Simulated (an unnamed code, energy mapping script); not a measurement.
# CrI2 monolayer: energy mapping under PBE+U with a computed U

How strongly do the moments of CrI2 monolayer couple under PBE+U with a computed U? The plan is to run several orders and fit a Heisenberg model.

Calculated with the unnamed code; PBE with U on Cr d by linear response, ortho-atomic projectors; plane waves, U on orthogonalised atomic orbitals unless named otherwise, collinear spin, no spin–orbit coupling.

### 1. Set-up

The cell holds 3 atoms: 1 Cr and 2 I. Cell: a = 4.101 Å, b = 4.101 Å, c = 18.259 Å, α = 90.0°, β = 90.0°, γ = 120.0°. It derives from CrI2. one layer cut from the bulk crystal, unrelaxed, 15 A of vacuum. Vacuum lies along c.

The cell comes from a database of computed structures, and need not be the one that the compound takes in experiment.

With a computed U no number in the result is fitted to experiment, though U carries the errors of its own one-shot run.

### 2. Computing U

A small shift of the shell's potential moves charge, once with all else frozen (χ₀) and once with the crystal screening it (χ); U is the difference of their inverses, taken as matrices. The response is summed over a mesh of wavevectors, so that a shifted site feels less of its own images.

input.yaml

```yaml
crystal:
  lattice:
    - [4.101191736, 0.0, 0.0]
    - [-4.101191736, 7.103472458, 0.0]
    - [0.0, 0.0, 18.25888]
  atoms:
    - { symbol: Cr, position: [0.666667, 0.1666665, 0.500291], spin: 3.0 }
    - { symbol: Cr, position: [0.666667, 0.6666665, 0.500291], spin: -3.0 }
    - { symbol: I, position: [3.33e-07, 0.499999834, 0.410759] }
    - { symbol: I, position: [3.33e-07, 0.999999834, 0.410759] }
    - { symbol: I, position: [0.333333667, 0.333333166, 0.589241] }
    - { symbol: I, position: [0.333333667, 0.833333166, 0.589241] }
magnetization:
  spin_polarized: true
kpoints:
  mp_grid: { grid: [8, 4, 1] }
hamiltonian:
  xc: pbe
  hubbard:
    sites: [{ species: Cr, l: d, u_eff: linear-response }]
    projectors: ortho-atomic
    lr: { qmesh: [2, 1, 1], qmesh_shift: [0.5, 0.5, 0.0] }
scf:
  occupations: { method: fermi_dirac, width: 0.05 }
output:
  eigenvalues: true
```

The run is started by

```bash
dft run input.yaml --threads 4 --pin off --max-ram 8192MiB --backend cpu --events-out ev --progress --plain --runs-dir out
```

Numbers of over 12 decimals in the logs are rounded to 6 here.

The log of the run:

```text
Engine: dft, aarch64-unknown-linux-gnu
Pseudopotentials: kind: paw
Pseudopotential: Cr, paw, valence charge 14, recommended cutoff 420 eV (normal), Cr.paw
Pseudopotential: I, paw, valence charge 17, recommended cutoff 420 eV (normal), I.paw
Functional definition: PBE
  parameter kappa = 0.804
  parameter beta = 0.066725
  exchange = pbe_x(kappa = kappa, mu = beta*pi^2/3)
  correlation = pbe_c(beta = beta)
davidson cushion auto → off  (block headroom 14 ≥ Hubbard manifold empty extent 5; pin scf.eigensolver.cushion to override)
LR-U cycle 1: input U_eff = [0.000, 0.000] eV
Crystal: 6 atoms, lattice volume = 531.931 Å³
Basis set: ecut = 420 eV, 10391 PW (Γ)
Bands: 62, of which v1, the nominal top of the filled ones, is band 48 counted from 1 (47 counted from 0)
Symmetry: 2 space group operations
Space group: Pm (ITA 6), of the structure as read, at distance tolerance 8.1e-5 Å
Magnetic group: BNS 6.23 (UNI 30), of the structure as read, at distance tolerance 8.1e-5 Å
k-points: 13 of 32 (time reversal used)
Non-local potential: Cr, projectors of the file, l = 0: 3, l = 1: 2, l = 2: 3, l = 3: 1
Non-local potential: I, projectors of the file, l = 0: 2, l = 1: 2, l = 2: 2, l = 3: 2
PAW form: soft (Blöchl's): semilocal exchange-correlation on the pseudo side does not see the compensation charge
PAW one-centre angular grid: Cr, 590 points (default); XC on 64 Gauss nodes
PAW one-centre angular grid: I, 590 points (default); XC on 64 Gauss nodes
Initial density: superposition of atomic densities (neutral atoms: chi_scale 0, normalization atom)
Starting moments: Σ|m| = 6 μB on 2 of 6 sites
Starting magnetic order: antiferromagnet; a translation exchanges its spin sublattices: spin-degenerate at every k-point
Initial wavefunctions: pseudopotential atomic-orbital guess
Functional: x = pbe(κ = 0.804, μ = 0.219515), c = pbe(β = 0.066725)
iter 1 solved again at ethr=6.12e-3 eV; its pass at ethr=1.00e-1 eV (dr2=5.87e0 eV) is discarded
SCF iter   1: F=—  HF=-36808.913311 eV  |F-HF|=—  |Δ(HF+E_count)|=         —  Δρ=1.68e-2 (↑1.68e-2 ↓1.68e-2)  dr2=6.20e0  dr2_m=3.42e-1  M=0.000 μB ∫|m|=7.505 μB  β_m=1.00  ethr=6.12e-3  ⟨swp⟩=8.8  Hψ=4327  notcnv=0
preconditioner: auto → none  [metal: Δε(μ)=0.013 eV  Ē_g=8.550 eV  σ=0.050 eV  W_gap=0.07  n_scr=88 (ndim 8)  ℏωp=10.2 eV  f_vac=0.625  D(μ)=9.30/eV (n_scr^D=44)  sad-step TF]
SCF iter   2: F=—  HF=-36808.630173 eV  |F-HF|=—  |Δ(HF+E_count)|=   2.83e-1  Δρ=7.67e-3 (↑7.67e-3 ↓7.67e-3)  dr2=6.32e-1  dr2_m=1.74e-1  M=0.000 μB ∫|m|=8.045 μB  β_m=1.00  ethr=6.12e-3  ⟨swp⟩=4.3  Hψ=1913  notcnv=0  defer=4
SCF iter   3: F=—  HF=-36808.507014 eV  |F-HF|=—  |Δ(HF+E_count)|=   1.23e-1  Δρ=3.17e-3 (↑3.17e-3 ↓3.17e-3)  dr2=9.77e-2  dr2_m=1.34e-2  M=0.000 μB ∫|m|=8.187 μB  β_m=1.00  ethr=6.58e-4  ⟨swp⟩=6.2  Hψ=2024  notcnv=0  defer=15
SCF iter   4: F=—  HF=-36808.585324 eV  |F-HF|=—  |Δ(HF+E_count)|=   7.83e-2  Δρ=1.09e-3 (↑1.09e-3 ↓1.09e-3)  dr2=1.07e-2  dr2_m=6.84e-4  M=0.000 μB ∫|m|=8.237 μB  β_m=1.00  ethr=1.02e-4  ⟨swp⟩=5.8  Hψ=2204  notcnv=0  defer=18
SCF iter   5: F=—  HF=-36808.665460 eV  |F-HF|=—  |Δ(HF+E_count)|=   8.01e-2  Δρ=3.89e-4 (↑3.89e-4 ↓3.89e-4)  dr2=1.65e-3  dr2_m=1.78e-4  M=0.000 μB ∫|m|=8.259 μB  β_m=0.30  ethr=1.11e-5  ⟨swp⟩=4.2  Hψ=1891  notcnv=0  defer=3
Mixer restart at iter 5: flushing history
spin-set hold released at iteration 5 (site moments contracting): the magnetisation degrees of freedom join the quasi-Newton model from the next iteration; the mixer history was flushed
SCF iter   6: F=—  HF=-36808.709611 eV  |F-HF|=—  |Δ(HF+E_count)|=   4.42e-2  Δρ=2.95e-4 (↑2.95e-4 ↓2.95e-4)  dr2=4.93e-4  dr2_m=1.90e-4  M=0.000 μB ∫|m|=8.264 μB  β_m=0.65  ethr=1.72e-6  ⟨swp⟩=3.3  Hψ=1608  notcnv=0  defer=3
SCF iter   7: F=—  HF=-36808.756623 eV  |F-HF|=—  |Δ(HF+E_count)|=   4.70e-2  Δρ=7.05e-4 (↑7.05e-4 ↓7.05e-4)  dr2=2.00e-2  dr2_m=6.97e-4  M=0.000 μB ∫|m|=8.294 μB  β_m=0.44  ethr=5.14e-7  ⟨swp⟩=5.3  Hψ=2584  notcnv=0  defer=1
SCF iter   8: F=—  HF=-36808.753309 eV  |F-HF|=—  |Δ(HF+E_count)|=   3.31e-3  Δρ=1.23e-4 (↑1.23e-4 ↓1.23e-4)  dr2=1.47e-4  dr2_m=5.73e-5  M=0.000 μB ∫|m|=8.278 μB  β_m=0.53  ethr=5.14e-7  ⟨swp⟩=5.3  Hψ=2619  notcnv=0  defer=1
[...]
SCF 1 converged in 18 iterations: F = -36808.753328 eV  dr2 = 5.00e-12
[...]
LR-U reference ψ shed before the perturbed-orbit SCFs — 0.25 GiB of wavefunction and exchange-operator storage released
NSCF: frozen V_eff on 13 k-points
NSCF: frozen V_eff on 64 k-points
DFPT response loops at q = (0.25, -0.5, 0) (fractional): preconditioner auto → none (partly filled bands, converged f_vac=0.630); β = 0.30; Broyden in place of MSR1
LR-U cycle 1: largest |computed − input| of the U and V asked for = 5.2672 eV
LR-U result after 1 cycle(s), on the 2×1×1 q mesh at shift [0.5, 0.5, 0]:
  orbit [0]: n₀ = 4.8301, χ₀ = -2.2814 eV⁻¹, χ = -0.1755 eV⁻¹, U = 5.267 eV, projected Ū = 5.267 eV over the magnetic orbit of site 0 (written back: yes)
  orbit [1]: n₀ = 4.8301, χ₀ = -2.2814 eV⁻¹, χ = -0.1755 eV⁻¹, U = 5.267 eV, projected Ū = 5.267 eV over the magnetic orbit of site 0 (written back: yes)
  q = [0.2500, -0.5000, 0.0000], weight 1.0000: sites [0] shifted on 32 pairs of k-points with 62 bands, 11 passes, the loops' stops and last bands leave some 1.2e-4 eV⁻¹ in χ
[...]
spin-set hold released at iteration 5 (site moments contracting): the magnetisation degrees of freedom join the quasi-Newton model from the next iteration; the mixer history was flushed
[...]
SCF 2 converged in 19 iterations: F = -36805.395229 eV  dr2 = 5.50e-8
Symmetry: 1 space group operations
k-points: 18 of 32 (time reversal used)
[...]
Starting moments: Σ|m| = 6 μB on 2 of 6 sites; this step starts from the density that it was given
[...]
the translation (0, 0.5, 0) carries every atom to within crystal.symmetry.tolerance of an atom of its element with the starting moment reversed, but both spin channels are solved: the run starts from a saved state that isn't shown to keep it, or this solve from the single point that its walk made first
[...]
spin=Collinear: Resta preconditioning applied to the charge; magnetization (m = ρ↑ − ρ↓) channel mixes plain (no charge-response kernel on spin).
[...]
SCF converged after 19 iterations
Magnetization: 0.0000 μB (48.0000 up, 48.0000 down)
Absolute magnetization: 8.9055 μB (∫|ρ↑−ρ↓|, with the PAW one-centre terms)
Spin contamination: 4.2668 ħ² per cell (⟨S²⟩ above its minimum at these occupations)
Per-site moments (μB) at R_I (Å): [(3.857245, 1.184412), (-3.857245, 1.184412), (-0.034462, 1.186897), (0.034462, 1.186897), (0.034056, 1.184412), (-0.034056, 1.184412)]
Free energy (F): -36805.395229 eV
Harris-Foulkes:  -36805.395229 eV  (|F-HF|=1.22e-8)
Internal energy: -36805.394658 eV  (E = F + TS)
E sigma→0 (E₀):  -36805.394943 eV
Entropy (-TS):   -0.000571 eV (-0.095 meV/atom)
Fermi energy:    -0.539994 eV
--- Per-component energies (eV) ---
  E_band       = -2839.119359
  E_kinetic    = 1435.998640
  E_local      = -56546.395015  (includes V_loc(G=0)·N_el)
  E_nonlocal   = -190.381385
  E_hartree    = 27751.864518
  E_xc         = -785.630153
  E_vxc        = -862.441755  (∫ρ·V_xc dr)
  E_hubbard    = 2.689591  (on-site DFT+U / exact-exchange correction)
  E_vhub       = -19.150019  (the Hubbard potential's part of the band-sum identity)
  E_paw        = -21666.351367  (= ΣΔE_a)
  E_vpaw       = -2160.485728  (= ΣTr[D̂ρ^β])
  E_aug_tail   = 0.000759  (compensation charges beyond the density's cutoff)
  E_ewald      = 13192.809755
  E_smearing   = -0.000571  (= −TS)
  E_closure    = -0.000000  (closes the sum)
  Σ components = -36805.395229   (vs F -36805.395229, Δ=0.00e0)
--- Band table (eV; the first three rows and the last of 26) ---
  k-point 0 ↑: bands = [... 44 lower, -2.1384, -1.7350, -1.6772, -0.8526, 0.1678, 2.4807, 3.1480, 3.2503, ... 10 higher]
  k-point 1 ↑: bands = [... 44 lower, -2.2188, -2.1535, -1.8367, -0.8264, -0.0648, 2.8245, 3.1657, 3.4707, ... 10 higher]
  k-point 2 ↑: bands = [... 44 lower, -2.3023, -2.1442, -2.0591, -0.8052, -0.2619, 3.0891, 3.3456, 3.4930, ... 10 higher]
  k-point 12 ↓: bands = [... 44 lower, -3.0088, -2.7792, -2.3922, -1.0841, -0.2891, 3.0554, 3.4390, 3.7055, ... 10 higher]
Occupation matrices written to <dir>
```

Run time: 5 min. Hardware: 4 threads of Arm Neoverse V2, shared host; peak memory 4.2 GiB; 20 min of CPU time.

Reading the cycles: dr2 is the Hartree energy of the density residual (eV), the measure of convergence; HF is the Harris–Foulkes estimate of the energy, which meets the free energy F at convergence.

The response of each shell:

```
site  electrons  χ₀ (1/eV)  χ (1/eV)  U (eV)
 Cr1      4.830     -2.281   -0.1755    5.27
 Cr2      4.830     -2.281   -0.1755    5.27
```

For Cr1 the on-site elements alone give 1/χ₀ − 1/χ = 5.26 eV, the inverses of the full matrices 5.27 eV, and the program reports 5.27 eV. The state, moments and gap printed next belong to the closing SCF at this U.

The mean over each element's sites is typed into the runs below, where the first set of runs used U = 3.5 eV on Cr d, ortho-atomic projectors.

### 3. Seed run in the crystal's own cell

A corrected shell can settle in several orbital fillings. One parallel run, with an occupation width a fifth wider than the orders use, therefore is to supply the occupation matrices. All orders start from them.

input.yaml

```yaml
crystal:
  lattice:
    - [4.101191736, 0.0, 0.0]
    - [-2.050595868, 3.551736229, 0.0]
    - [0.0, 0.0, 18.25888]
  atoms:
    - { symbol: Cr, position: [0.666667, 0.333333, 0.500291], spin: 3.0 }
    - { symbol: I, position: [3.33e-07, 0.999999667, 0.410759] }
    - { symbol: I, position: [0.333333667, 0.666666333, 0.589241] }
magnetization:
  spin_polarized: true
kpoints:
  mp_grid: { grid: [7, 7, 1] }
hamiltonian:
  xc: pbe
  hubbard:
    sites: [{ species: Cr, l: d, u_eff: 5.27 }]
    projectors: ortho-atomic
scf:
  occupations: { method: fermi_dirac, width: 0.06 }
output:
  eigenvalues: true
```

The log of the run:

```text
[...]
Crystal: 3 atoms, lattice volume = 265.965 Å³
Basis set: ecut = 420 eV, 5161 PW (Γ)
Bands: 31, of which v1, the nominal top of the filled ones, is band 24 counted from 1 (23 counted from 0)
Symmetry: 6 space group operations
[...]
k-points: 8 of 49 (time reversal used)
[...]
Starting moments: Σ|m| = 3 μB on 1 of 3 sites
[...]
SCF iter   1: F=—  HF=-18401.700968 eV  |F-HF|=—  |Δ(HF+E_count)|=         —  Δρ=2.18e-2 (↑9.52e-3 ↓2.18e-2)  dr2=1.98e0  dr2_m=3.66e-1  M=4.000 μB ∫|m|=4.253 μB  β_m=1.00  ethr=3.10e-3  ⟨swp⟩=11.5  Hψ=2778  notcnv=0
[...]
SCF iter  13: F=-18402.604074 eV  HF=-18402.604074 eV  |F-HF|=2.85e-9  |Δ(HF+E_count)|=   1.04e-6  Δρ=2.56e-6 (↑2.56e-6 ↓1.61e-6)  dr2=1.93e-8  dr2_m=6.52e-9  M=4.000 μB ∫|m|=4.940 μB  ethr=2.08e-10  ⟨swp⟩=7.7  Hψ=2158  notcnv=0
SCF 1 converged in 13 iterations: F = -18402.604074 eV  dr2 = 1.93e-8
[...]
Symmetry: 2 space group operations
k-points: 16 of 49 (time reversal used)
[...]
SCF 2 converged in 7 iterations: F = -18402.699989 eV  dr2 = 2.61e-8
[...]
SCF 3 converged in 2 iterations: F = -18402.699989 eV  dr2 = 4.62e-9
Symmetry: 1 space group operations
k-points: 25 of 49 (time reversal used)
[...]
SCF 4 converged in 8 iterations: F = -18402.702160 eV  dr2 = 2.99e-8
[...]
SCF 5 converged in 2 iterations: F = -18402.702160 eV  dr2 = 4.48e-9
[...]
an SCF along what the orbitals of the run's state read of its open shells (or to have them read: on a GPU, or by another smearing), with 5 of the crystal's symmetry operations given up (25 k-points in place of 8), reached no lower state that the run goes on to. This is no proof of a minimum
SCF converged after 2 iterations
Stability not told: the SCF's own minimisation came to no verdict on its close; the lowest value that the minimisation read is 3.3e-2 (residual 8.1e-4): no lower mode is shown, and none is ruled out
Magnetization: 4.0000 μB (26.0000 up, 22.0000 down)
Absolute magnetization: 4.5201 μB (∫|ρ↑−ρ↓|, with the PAW one-centre terms)
[...]
Per-site moments (μB) at R_I (Å): [(3.880763, 1.184412), (-0.096441, 1.186897), (-0.095274, 1.184412)]
Free energy (F): -18402.702160 eV
[...]
Internal energy: -18402.700038 eV  (E = F + TS)
E sigma→0 (E₀):  -18402.701099 eV
Entropy (-TS):   -0.002122 eV (-0.707 meV/atom)
Fermi energy:    -0.463886 eV
[...]
--- Band table (eV; the first three rows and the last of 50) ---
  k-point 0 ↑: bands = [... 20 lower, -3.5704, -3.0574, -2.3916, -1.7001, -1.6621, -0.5832, 0.2602, 2.7482, ... 3 higher]
  k-point 1 ↑: bands = [... 20 lower, -3.7676, -3.2249, -2.2685, -2.1760, -1.8428, -1.1391, 0.1342, 3.3696, ... 3 higher]
  k-point 2 ↑: bands = [... 20 lower, -4.1642, -3.5155, -2.9271, -2.5382, -2.2879, -1.2882, 0.0801, 3.1629, ... 3 higher]
  k-point 24 ↓: bands = [... 20 lower, -2.6792, -2.4239, 3.3192, 3.4160, 3.9099, 4.2208, 4.3469, 4.5116, ... 3 higher]
Occupation matrices written to <dir>
```

The job ended after 2 min (4 threads; peak memory 1 GiB).

Read from the output:

```
final state                       : ferromagnetic
electrons in the corrected shells : 4.659 e
largest moment                    : 3.881 μB
```

### 4. Run 1 (parallel; cell A, 6 atoms)

The parallel order is the zero of energy for this cell and mesh.

input.yaml

```yaml
crystal:
  lattice:
    - [4.101191736, 0.0, 0.0]
    - [-4.101191736, 7.103472458, 0.0]
    - [0.0, 0.0, 18.25888]
  atoms:
    - { symbol: Cr, position: [0.666667, 0.1666665, 0.500291], spin: 3.0 }
    - { symbol: Cr, position: [0.666667, 0.6666665, 0.500291], spin: 3.0 }
    - { symbol: I, position: [3.33e-07, 0.499999834, 0.410759] }
    - { symbol: I, position: [3.33e-07, 0.999999834, 0.410759] }
    - { symbol: I, position: [0.333333667, 0.333333166, 0.589241] }
    - { symbol: I, position: [0.333333667, 0.833333166, 0.589241] }
magnetization:
  spin_polarized: true
kpoints:
  mp_grid: { grid: [8, 4, 1] }
hamiltonian:
  xc: pbe
  hubbard:
    sites:
      - { species: Cr, l: d, u_eff: 5.27 }
      - { site: 0, l: d, u_eff: 5.27, starting_ns: [{ spin: up, occupation_matrix: cr1_major }, { spin: down, occupation_matrix: cr1_minor }] }
      - { site: 1, l: d, u_eff: 5.27, starting_ns: [{ spin: up, occupation_matrix: cr1_major }, { spin: down, occupation_matrix: cr1_minor }] }
    projectors: ortho-atomic
    occupation_matrices:
      cr1_major:
        matrix:
          - [0.995, -0.001, 0.0, -0.001, 0.001]
          - [-0.001, 0.699, 0.17, -0.114, 0.2]
          - [0.0, 0.17, 0.894, 0.069, -0.114]
          - [-0.001, -0.114, 0.069, 0.949, 0.077]
          - [0.001, 0.2, -0.114, 0.077, 0.86]
      cr1_minor:
        matrix:
          - [0.021, 0.0, 0.0, 0.0, 0.0]
          - [0.0, 0.075, -0.006, 0.004, -0.039]
          - [0.0, -0.006, 0.068, -0.034, 0.004]
          - [0.0, 0.004, -0.034, 0.046, -0.003]
          - [0.0, -0.039, 0.004, -0.003, 0.05]
scf:
  occupations: { method: fermi_dirac, width: 0.05 }
output:
  eigenvalues: true
```

The log of the run:

```text
Warning: crystal.symmetry: narrowed to the stabiliser of the occupation matrices — unitary ops 4 → 2; lowered by the specified shells (site 0, l: d), (site 1, l: d); largest admitted image defect 4.4e-16, smallest excluded 3.4e-1 — at a splitting's scale: the group the occupation matrices' own texture admits
[...]
Crystal: 6 atoms, lattice volume = 531.931 Å³
Basis set: ecut = 420 eV, 10391 PW (Γ)
Bands: 62, of which v1, the nominal top of the filled ones, is band 48 counted from 1 (47 counted from 0)
Symmetry: 2 space group operations
k-points: 18 of 32 (time reversal used)
[...]
Starting moments: Σ|m| = 6 μB on 2 of 6 sites
[...]
SCF iter   1: F=—  HF=-36805.764846 eV  |F-HF|=—  |Δ(HF+E_count)|=         —  Δρ=2.23e-2 (↑1.89e-2 ↓2.23e-2)  dr2=6.94e0  dr2_m=8.28e-1  M=8.000 μB ∫|m|=8.136 μB  β_m=1.00  ethr=3.10e-3  ⟨swp⟩=12.5  Hψ=11558  notcnv=0  defer=24
[...]
SCF iter  13: F=-36805.404263 eV  HF=-36805.404263 eV  |F-HF|=1.25e-9  |Δ(HF+E_count)|=   8.40e-9  Δρ=5.73e-7 (↑5.73e-7 ↓2.31e-7)  dr2=1.69e-9  dr2_m=4.02e-10  M=8.000 μB ∫|m|=9.030 μB  ethr=1.04e-10  ⟨swp⟩=16.9  Hψ=9456  notcnv=0
SCF 1 converged in 13 iterations: F = -36805.404263 eV  dr2 = 1.69e-9
[...]
SCF converged after 13 iterations
Magnetization: 8.0000 μB (52.0000 up, 44.0000 down)
Absolute magnetization: 9.0354 μB (∫|ρ↑−ρ↓|, with the PAW one-centre terms)
[...]
Per-site moments (μB) at R_I (Å): [(3.879723, 1.184412), (3.879723, 1.184412), (-0.095953, 1.186897), (-0.095953, 1.186897), (-0.094797, 1.184412), (-0.094797, 1.184412)]
Free energy (F): -36805.404263 eV
[...]
Internal energy: -36805.402322 eV  (E = F + TS)
E sigma→0 (E₀):  -36805.403292 eV
Entropy (-TS):   -0.001941 eV (-0.324 meV/atom)
Fermi energy:    -0.467488 eV
[...]
--- Specified on-site occupations, and those of the state reported ---
  electrons in the specified blocks: 9.3140 specified, 9.3165 found
  site 0 (l=d) ↑: largest change of an orbital's occupation 0.0013; electrons 4.3970 specified, 4.3974 found; spectral distance 0.0014
[...]
site 0 (l=d) ↓: largest change of an orbital's occupation 0.0010; electrons 0.2600 specified, 0.2609 found; spectral distance 0.0008
[...]
--- Band table (eV; the first three rows and the last of 36) ---
  k-point 0 ↑: bands = [... 44 lower, -3.0857, -3.0554, -2.9247, -2.3917, -1.7003, -1.6621, -0.9745, -0.5845, ... 10 higher]
  k-point 1 ↑: bands = [... 44 lower, -3.1661, -2.8340, -2.6136, -2.2690, -2.0993, -1.8059, -1.0957, -1.0432, ... 10 higher]
  k-point 2 ↑: bands = [... 44 lower, -2.7621, -2.7621, -2.4057, -2.4057, -2.1618, -2.1618, -1.3532, -1.3532, ... 10 higher]
  k-point 17 ↓: bands = [... 44 lower, 3.3448, 3.3448, 3.7531, 3.7531, 3.9524, 3.9524, 4.0721, 4.0721, ... 10 higher]
Occupation matrices written to <dir>
```

The job ended after 36 s (4 threads; peak memory 1.5 GiB; 2.3 min of CPU time).

Spin moment in the sphere by atom:

```
atom  spin moment in the sphere (μB)
 Cr1                            3.88
 Cr2                            3.88
  I3                           -0.10
  I4                           -0.10
  I5                           -0.09
  I6                           -0.09
```

The run ends ferromagnetic.

(Continued in part 2 of 3.)

[Logs and program files are shortened in this print: banners, set-up blocks, solver, clock and traceback lines can be left out without a mark of their own.]

[Logs are printed without paths, hosts, clocks, repeated set-up lines and the standing remarks that a program may print on its own settings, such as how far it seeks lower states.]

[Hosts, paths, dates, database ids (printed as entryN), source tags and the programs' standing remarks are cut or masked in the printed files.]

[Where a cell is said to come from a database of computed structures, the database is the Materials Project.]
